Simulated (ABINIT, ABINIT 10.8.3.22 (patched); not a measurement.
**CsI (Fm-3m): making up for missing bands**

Wanted: gap and time of CsI (Fm-3m) with truncated and completed band sums.

Program: ABINIT 10.8.3.22 (patched build). Level of theory: LDA and many-body steps on it, plane waves. Results are calculated unless marked as measured.

## (1) Starting point

Symmetry: Fm-3m, No. 225, cubic system. Conventional cell: a = 7.810 Å, b = 7.810 Å, c = 7.810 Å, α = 90.00°, β = 90.00°, γ = 90.00°. Nearest to Cs lie 6 I at 3.91 Å. Nearest to I lie 6 Cs at 3.91 Å. Farther neighbours and most contacts between anions are not listed.

As a file:

```cif
data_structure
_symmetry_space_group_name_H-M 'P 1'
_symmetry_Int_Tables_number 1
_cell_length_a 5.5226
_cell_length_b 5.5226
_cell_length_c 5.5226
_cell_angle_alpha 60.000
_cell_angle_beta 60.000
_cell_angle_gamma 60.000
_cell_volume 119.10
loop_
_atom_site_label
_atom_site_type_symbol
_atom_site_fract_x
_atom_site_fract_y
_atom_site_fract_z
_atom_site_occupancy
Cs1 Cs 0.00000 0.00000 0.00000 1
I2 I 0.50000 0.50000 0.50000 1
```

The cell and positions are those that the Materials Project relaxed with its own functionals (PBE, PBE+U or r2SCAN), kept fixed. This is not the form that CsI usually takes at ambient conditions. Spin-orbit coupling is left out unless a step names it.

## (2) Empty states on the mesh, 2×2×2 mesh, 105 bands

This step: ABINIT 10.8.3.22 (patched build); DFT, LDA, plane waves, norm-conserving pseudopotentials.

The sums over transitions need many empty states on a uniform mesh; this step solves for them.

run.abi

```
acell 3*1.0 Angstrom
rprim 
  -0.000000000000 3.905081252000 3.905081252000
  3.905081252000 0.000000000000 3.905081252000
  3.905081252000 3.905081252000 0.000000000000
ntypat 2
znucl 55 53
natom 2
typat 1 2
xred 
  0.000000000000 0.000000000000 0.000000000000
  0.500000000000 0.500000000000 0.500000000000
pp_dirpath "pseudos"
pseudos "Cs.upf, I.upf"
ecut 31
ngkpt 2 2 2
nshiftk 1
shiftk 0 0 0
kptopt 1
chksymbreak 0
iscf -2
irdden 1
istwfk *1
nband 105
nbdbuf 8
tolwfr 1e-09
nstep 60
prtvol 0
indata_prefix "in"
outdata_prefix "out"
tmpdata_prefix "tmp"
```

Started as:

```console
abinit run.abi > log
```

Numbers of over 12 decimals in the logs are rounded to 6 here.

What it wrote:

```text
.Version 10.8.3.22 of ABINIT. v10.8.2 released Aug 2026.

 Symmetries : space group Fm -3 m (#225); Bravais cF (face-center cubic)
[... echo of the input left out ...]
== DATASET  1 ==================================================================
-   mpi_nproc: 1, omp_nthreads: -1 (-1 if OMP is not activated)

--- !DatasetInfo
iteration_state: {dtset: 1, }
dimensions: {natom: 2, nkpt: 3, mband: 105, nsppol: 1, nspinor: 1, nspden: 1, mpw: 6710, }
cutoff_energies: {ecut:  31.0, pawecutdg:  -1.0, }
[...]
1.57640    1.57640    1.58442    1.60113    1.60113    1.60113    1.60364    1.60364
   1.61214    1.61214    1.61214    1.64741    1.64742    1.64791    1.64793    1.64793
   1.65045
 prteigrs : prtvol=0 or 1, do not print more k-points.

== END DATASET(S) ==============================================================
================================================================================

 -outvars: echo values of variables after computation  --------
            nband         105
             nkpt           3
          spgroup         225
 [... the other variables as echoed above ...]

 Calculation completed.
```

Elapsed: 58 s, on 1 MPI rank of Arm Neoverse V2, shared host; peak memory 0.11 GiB.

Numbers from this step:

* gap: 3.537 eV
* k of the valence top: 0, 0, 0
* k of the conduction bottom: 0, 0, 0
* least direct gap: 3.537 eV
* k points computed: 3
* lowest point of the top converged band, above the valence top: 41.42 eV

On this mesh the gap is 3.537 eV.

The density comes from a self-consistent run that is not shown.

## (3) Screening, 2×2×2 mesh, 97 bands, screening to 122.5 eV

The RPA dielectric matrix is built and inverted for each q.

This step: RPA screening on LDA, plane waves, norm-conserving pseudopotentials.

Changes to run.abi since step 2:

```diff
@@ -20,10 +20,11 @@
 chksymbreak 0
-iscf -2
-irdden 1
 istwfk *1
-nband 105
-nbdbuf 8
-tolwfr 1e-09
-nstep 60
-prtvol 0
+occopt 1
+irdwfk 1
+optdriver 3
+nband 97
+ecuteps 4.5
+inclvkb 2
+awtr 1
+symchi 1
 indata_prefix "in"
```

Started as:

```console
abinit run.abi > log
```

What it wrote:

```text
.Version 10.8.3.22 of ABINIT. v10.8.2 released Aug 2026.

 Symmetries : space group Fm -3 m (#225); Bravais cF (face-center cubic)
[... echo of the input left out ...]
== DATASET  1 ==================================================================
-   mpi_nproc: 1, omp_nthreads: -1 (-1 if OMP is not activated)

--- !DatasetInfo
iteration_state: {dtset: 1, }
dimensions: {natom: 2, nkpt: 3, mband: 97, nsppol: 1, nspinor: 1, nspden: 1, mpw: 6710, }
cutoff_energies: {ecut:  31.0, pawecutdg:  -1.0, }
electrons: {nelect:   1.60000000E+01, charge:   0.00000000E+00, occopt:   1.00000000E+00, tsmear:   1.00000000E-02, }

 SCREENING: Calculation of the susceptibility and dielectric matrices

 Based on a program developped by R.W. Godby, V. Olevano, G. Onida, and L. Reining.
 Incorporated in ABINIT by V. Olevano, G.-M. Rignanese, and M. Torrent.
.Using double precision arithmetic ; gwpc =  8

[... cell and pseudopotentials left out ...]
--------------------------------------------------------------------------------

 ==== K-mesh for the wavefunctions ====
 Number of points in the irreducible wedge :     3
[... list of points left out ...]
 Together with 48 symmetry operations and time-reversal symmetry
 yields     8 points in the full Brillouin Zone.

 ==== Q-mesh for the screening function ====
 Number of points in the irreducible wedge :     3
[... list of points left out ...]
 Together with 48 symmetry operations and time-reversal symmetry
 yields     8 points in the full Brillouin Zone.

 setmesh: FFT mesh size selected  =    36x   36x   36
          total number of points  =        46656

 vcoul_init : cutoff-mode = AUXILIARY_FUNCTION
 q-points for optical limit:   1
     1)      0.000010    0.000020    0.000030

- screening: taking advantage of time-reversal symmetry
- Maximum band index for partially occupied states nbvw = 8
- Remaining bands to be divided among processors   nbcw = 89
- Number of bands treated by each node ~89

 Number of electrons calculated from density =   16.0000; Expected =   16.0000
 average of density, n =  0.019907
 r_s =    2.2889
 omega_plasma =   13.6100 [eV]

 calculating chi0 at frequencies [eV] :
  1    0.000000E+00    0.000000E+00
  2    0.000000E+00    1.360997E+01

--------------------------------------------------------------------------------
  q-point number  1        q = ( 0.000000, 0.000000, 0.000000) [r.l.u.]
--------------------------------------------------------------------------------
[... chi0 elements left out ...]
 For q-point:  0.000010 0.000020 0.000030
  dielectric constant =   2.9492
  dielectric constant without local fields =   3.6072

  Average fulfillment of the sum rule on Im[epsilon] for q-point    1 :     83.32  [%]
[... wings left out ...]
  q-point number  2        q = ( 0.500000, 0.000000, 0.000000) [r.l.u.]
--------------------------------------------------------------------------------
[... chi0 elements left out ...]
  Average fulfillment of the sum rule on Im[epsilon] for q-point    2 :     92.37  [%]

 [... 1 further q-points ...]
```

It took 12 s on 1 MPI rank; peak memory 0.35 GiB.

Numbers from this step:

- ε∞ with local fields, on this mesh, along the program's q direction: 2.949
- the same without local fields: 3.607
- plasma frequency: 13.61 eV
- plane waves in the screening matrix: 339

Local fields lower ε∞ by 18 %. On a Γ-centred mesh this coarse the value itself is usually too large, while a short band sum pulls it down.

## (4) 97 bands

The self-energy is evaluated for the states that the input lists, and the levels follow from it, in one-shot runs by the linearised quasiparticle equation.

This step: G0W0 on LDA, plane waves, norm-conserving pseudopotentials.

Changes to run.abi since step 3:

```diff
@@ -23,8 +23,15 @@
 irdwfk 1
-optdriver 3
+optdriver 4
 nband 97
+gwcalctyp 0
+ecutsigx 31
+symsigma 1
+nkptgw 1
+kptgw 
+  0.0000000000 0.0000000000 0.0000000000
+bdgw 
+  6 12
 ecuteps 4.5
-inclvkb 2
-awtr 1
-symchi 1
+irdscr 1
+ppmodel 1
 indata_prefix "in"
```

Started as:

```console
abinit run.abi > log
```

What it wrote:

```text
.Version 10.8.3.22 of ABINIT. v10.8.2 released Aug 2026.

 Symmetries : space group Fm -3 m (#225); Bravais cF (face-center cubic)
[... echo of the input left out ...]
== DATASET  1 ==================================================================
-   mpi_nproc: 1, omp_nthreads: -1 (-1 if OMP is not activated)

--- !DatasetInfo
iteration_state: {dtset: 1, }
dimensions: {natom: 2, nkpt: 3, mband: 97, nsppol: 1, nspinor: 1, nspden: 1, mpw: 6710, }
cutoff_energies: {ecut:  31.0, pawecutdg:  -1.0, }
electrons: {nelect:   1.60000000E+01, charge:   0.00000000E+00, occopt:   1.00000000E+00, tsmear:   1.00000000E-02, }

 SIGMA: Calculation of the GW corrections

 Based on a program developped by R.W. Godby, V. Olevano, G. Onida, and L. Reining.
 Incorporated in ABINIT by V. Olevano, G.-M. Rignanese, and M. Torrent.
.Using double precision arithmetic ; gwpc =  8

[... cell and pseudopotentials left out ...]
--------------------------------------------------------------------------------

 ==== K-mesh for the wavefunctions ====
 Number of points in the irreducible wedge :     3
[... list of points left out ...]
 Together with 48 symmetry operations and time-reversal symmetry
 yields     8 points in the full Brillouin Zone.

 ==== Q-mesh for screening function ====
 Number of points in the irreducible wedge :     3
[... list of points left out ...]
 Together with 48 symmetry operations and time-reversal symmetry
 yields     8 points in the full Brillouin Zone.

 vcoul_init : cutoff-mode = AUXILIARY_FUNCTION
 q-points for optical limit:   1
     1)      0.000010    0.000020    0.000030
 setmesh: FFT mesh size selected  =    54x   54x   54
          total number of points  =       157464

 Number of electrons calculated from density =   16.0000; Expected =   16.0000
 average of density, n =  0.019907
 r_s =    2.2889
 omega_plasma =   13.6100 [eV]

 === KS Band Gaps ===
  >>>> For spin  1
   Minimum direct gap =   3.5372 [eV], located at k-point      :   0.0000  0.0000  0.0000
   Fundamental gap    =   3.5372 [eV], Top of valence bands at :   0.0000  0.0000  0.0000
                                       Bottom of conduction at :   0.0000  0.0000  0.0000
 SIGMA fundamental parameters:
 PLASMON POLE MODEL  1
 number of plane-waves for SigmaX                 6615
 number of plane-waves for SigmaC and W            339
 number of plane-waves for wavefunctions          6615
 number of bands                                    97
 number of independent spin polarizations            1
 number of spinorial components                      1
 number of k-points in IBZ                           3
 number of q-points in IBZ                           3
 number of symmetry operations                      48
 number of k-points in BZ                            8
 number of q-points in BZ                            8
 number of frequencies for dSigma/dE                 9
 frequency step for dSigma/dE [eV]                0.25
 number of omega for Sigma on real axis              0
 max omega for Sigma on real axis  [eV]           0.00
 zcut for avoiding poles [eV]                     0.10

 EPSILON^-1 parameters (SCR file):
 dimension of the eps^-1 matrix on file            339
 dimension of the eps^-1 matrix used               339
 number of plane-waves for wavefunctions          6615
 number of bands                                    97
 number of q-points in IBZ                           3
 number of frequencies                               2
 number of real frequencies                          1
 number of imag frequencies                          1

 matrix elements of self-energy operator (all in [eV])

 Perturbative Calculation

--- !SelfEnergy_ee
iteration_state: {dtset: 1, }
kpoint     : [   0.000,    0.000,    0.000, ]
spin       : 1
KS_gap     :    3.537
QP_gap     :    5.552
Delta_QP_KS:    2.015
data: !SigmaeeData |
     Band     E0 <VxcDFT>   SigX SigC(E0)      Z dSigC/dE  Sig(E)    E-E0       E
        6  -0.479 -10.842 -13.610   1.564   0.803  -0.246 -11.808  -0.966  -1.445
        7  -0.479 -10.842 -13.610   1.564   0.803  -0.246 -11.808  -0.966  -1.445
        8  -0.479 -10.842 -13.610   1.564   0.803  -0.246 -11.808  -0.966  -1.445
        9   3.058  -6.103  -2.244  -2.627   0.851  -0.174  -5.054   1.049   4.107
       10   5.013  -6.962  -2.832  -2.681   0.844  -0.184  -5.738   1.223   6.237
       11   5.013  -6.962  -2.832  -2.681   0.844  -0.184  -5.738   1.223   6.237
       12   5.013  -6.962  -2.832  -2.681   0.844  -0.184  -5.738   1.223   6.237

== END DATASET(S) ==============================================================
================================================================================

 -outvars: echo values of variables after computation  --------
           etotal      0.0000000000E+00
            nband          97
             nkpt           3
          spgroup         225
 [... the other variables as echoed above ...]

 Calculation completed.
```

Elapsed: 12 s, on 1 MPI rank; peak memory 0.36 GiB.

This step gave:

| Property | Result |
| --- | --- |
| G0W0 gap on the points computed | 5.552 eV |
| starting gap on the mesh | 3.537 eV |
| k of the valence top | 0, 0, 0 |
| k of the conduction bottom | 0, 0, 0 |
| Z at the valence top | 0.803 |
| Z at the conduction bottom | 0.851 |
| least direct G0W0 gap on the computed points | 5.552 eV |

The gap on the mesh goes from 3.54 eV to 5.55 eV, a correction of +2.01 eV.

## (5) Screening, 2×2×2 mesh, 16 bands, screening to 122.5 eV

This step: RPA screening on LDA, plane waves, norm-conserving pseudopotentials.

Changes to run.abi since step 4:

```diff
@@ -23,15 +23,8 @@
 irdwfk 1
-optdriver 4
-nband 97
-gwcalctyp 0
-ecutsigx 31
-symsigma 1
-nkptgw 1
-kptgw 
-  0.0000000000 0.0000000000 0.0000000000
-bdgw 
-  6 12
+optdriver 3
+nband 16
 ecuteps 4.5
-irdscr 1
-ppmodel 1
+inclvkb 2
+awtr 1
+symchi 1
 indata_prefix "in"
```

Started as:

```console
abinit run.abi > log
```

What it wrote:

```text
.Version 10.8.3.22 of ABINIT. v10.8.2 released Aug 2026.

 Symmetries : space group Fm -3 m (#225); Bravais cF (face-center cubic)
[... echo of the input left out ...]
== DATASET  1 ==================================================================
-   mpi_nproc: 1, omp_nthreads: -1 (-1 if OMP is not activated)

--- !DatasetInfo
iteration_state: {dtset: 1, }
dimensions: {natom: 2, nkpt: 3, mband: 16, nsppol: 1, nspinor: 1, nspden: 1, mpw: 6710, }
cutoff_energies: {ecut:  31.0, pawecutdg:  -1.0, }
electrons: {nelect:   1.60000000E+01, charge:   0.00000000E+00, occopt:   1.00000000E+00, tsmear:   1.00000000E-02, }

 SCREENING: Calculation of the susceptibility and dielectric matrices

 Based on a program developped by R.W. Godby, V. Olevano, G. Onida, and L. Reining.
 Incorporated in ABINIT by V. Olevano, G.-M. Rignanese, and M. Torrent.
.Using double precision arithmetic ; gwpc =  8

[... cell and pseudopotentials left out ...]
--------------------------------------------------------------------------------

 ==== K-mesh for the wavefunctions ====
 Number of points in the irreducible wedge :     3
[... list of points left out ...]
 Together with 48 symmetry operations and time-reversal symmetry
 yields     8 points in the full Brillouin Zone.

 ==== Q-mesh for the screening function ====
 Number of points in the irreducible wedge :     3
[... list of points left out ...]
 Together with 48 symmetry operations and time-reversal symmetry
 yields     8 points in the full Brillouin Zone.

 setmesh: FFT mesh size selected  =    36x   36x   36
          total number of points  =        46656

 vcoul_init : cutoff-mode = AUXILIARY_FUNCTION
 q-points for optical limit:   1
     1)      0.000010    0.000020    0.000030

- screening: taking advantage of time-reversal symmetry
- Maximum band index for partially occupied states nbvw = 8
- Remaining bands to be divided among processors   nbcw = 8
- Number of bands treated by each node ~8

 Number of electrons calculated from density =   16.0000; Expected =   16.0000
 average of density, n =  0.019907
 r_s =    2.2889
 omega_plasma =   13.6100 [eV]

 calculating chi0 at frequencies [eV] :
  1    0.000000E+00    0.000000E+00
  2    0.000000E+00    1.360997E+01

--------------------------------------------------------------------------------
  q-point number  1        q = ( 0.000000, 0.000000, 0.000000) [r.l.u.]
--------------------------------------------------------------------------------
[... chi0 elements left out ...]
 For q-point:  0.000010 0.000020 0.000030
  dielectric constant =   2.8863
  dielectric constant without local fields =   3.2899

  Average fulfillment of the sum rule on Im[epsilon] for q-point    1 :     18.24  [%]
[... wings left out ...]
  q-point number  2        q = ( 0.500000, 0.000000, 0.000000) [r.l.u.]
--------------------------------------------------------------------------------
[... chi0 elements left out ...]
  Average fulfillment of the sum rule on Im[epsilon] for q-point    2 :     36.09  [%]

 [... 1 further q-points ...]
```

It took 3 s on 1 MPI rank; peak memory 0.17 GiB.

This step gave:

```yaml
eps_infinity_with_local_fields_on_this_mesh_along_the_program_s_q_direction: 2.886
the_same_without_local_fields: 3.290
plasma_frequency: 13.61 eV
plane_waves_in_the_screening_matrix: 339
```

(Continued in part 2 of 2.)

[Paths, hosts, dates, memory and timing lines, banners, echoed tables and standing remarks are left out of the program output.]

[Logs are printed without paths, hosts, clocks, repeated set-up lines and the standing remarks that a program may print on its own settings, such as how far it seeks lower states.]

[Runs of the session that timed out or met a known fault of the program may be left out.]

[Hosts, paths, dates, database ids (printed as entryN), source tags and the programs' standing remarks are cut or masked in the printed files.]

[G0W0 gaps are taken among the corrected bands and points alone; a level outside them can change the order at an edge.]

[Where the unnamed code stands beside ABINIT at settings called matched, ABINIT's density can come from a denser mesh and the files from another edition; pairs whose starting gaps differed by over 0.03 eV were left out, so agreement reads better than it is.]
